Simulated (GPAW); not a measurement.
# The K K excitation threshold of KF (Carobbiite, Fm-3m) under uniform strain

For each volume the threshold was computed as E(hole) − E(ground) plus the lowest empty eigenvalue of the hole cell (GPAW, PBE, 12-atom cell, total energies on 3×2×3 k points, the eigenvalue on 3×3×3, hole spin-paired). The values are raw, 20 eV above the value with the free atom's term for the hole's spin taken off; only their change is used. The threshold is the spectrum's zero, where absorption may be weak, not the visible edge.

| volume | ln(V/V₀) | threshold (eV) |
| --- | --- | --- |
| V × 0.94 | -0.06188 | ? |
| V × 1 | +0.00000 | 3623.933 |
| V × 1.03 | +0.02956 | 3623.916 |
| V × 1.09 | +0.08618 | 3623.895 |

Q: Fit a straight line in ln(V/V₀), give its slope, and predict the threshold at V × 0.94.

The means of the given rows are x̄ = +0.03858 and Ē = 3623.915 eV. Σ(x − x̄)(E − Ē) = -0.001655 and Σ(x − x̄)² = 0.003836, so the slope is -0.43 eV, and the line passes the given rows within 0.003 eV. At x = -0.06188 it gives 3623.915 + (-0.43) × (-0.10046) = 3623.958 eV. The run gives 3623.980 eV, a miss of -0.022 eV over a total move of -0.085 eV. The rows bend away from the line, so the slope is only a mean over the range. It stands for the clamped-ion volume deformation potential of the lowest empty level of the hole cell on this mesh (the hole may pull it below the band edge) against the K 1s level, with the hole's relaxation included: the threshold falls by 0.004 eV for 1 % of expansion. The charged cell's image error also scales with the cell's size and isn't taken out.

Measured cost of this study's runs, whether or not they are used above (GPAW, PBE, KF, cutoff 500 eV), all on 4 MPI ranks of Arm Neoverse V2, shared host:

| run | atoms | k-mesh | spectrum's k-mesh | empty bands | core hole | wall time |
| --- | --- | --- | --- | --- | --- | --- |
| SCF | 2 | 8×8×8 | – | – | – | 4.2 s |
| core-level spectrum | 12 | 3×2×3 | 3×3×3 | 139 | FCH | 1.9 min |
| core-level spectrum | 12 | 3×2×3 | 3×3×3 | 131 | FCH | 2.2 min |
| core-level spectrum | 12 | 3×2×3 | 3×3×3 | 143 | FCH | 2 min |
| core-level spectrum | 12 | 3×2×3 | 3×3×3 | 151 | FCH | 2.3 min |

[Hosts, paths, dates, database ids (printed as entryN), source tags and the programs' standing remarks are cut or masked in the printed files.]

[Lists of maxima count a maximum above −3 eV only where it reaches 4 % of the highest in the window and stands out from its surroundings by 2 % of it (1.5 % where it reaches 55 %); shoulders and weaker maxima are passed over, and of the rest the first, up to two pre-edge ones and the few strongest are named.]
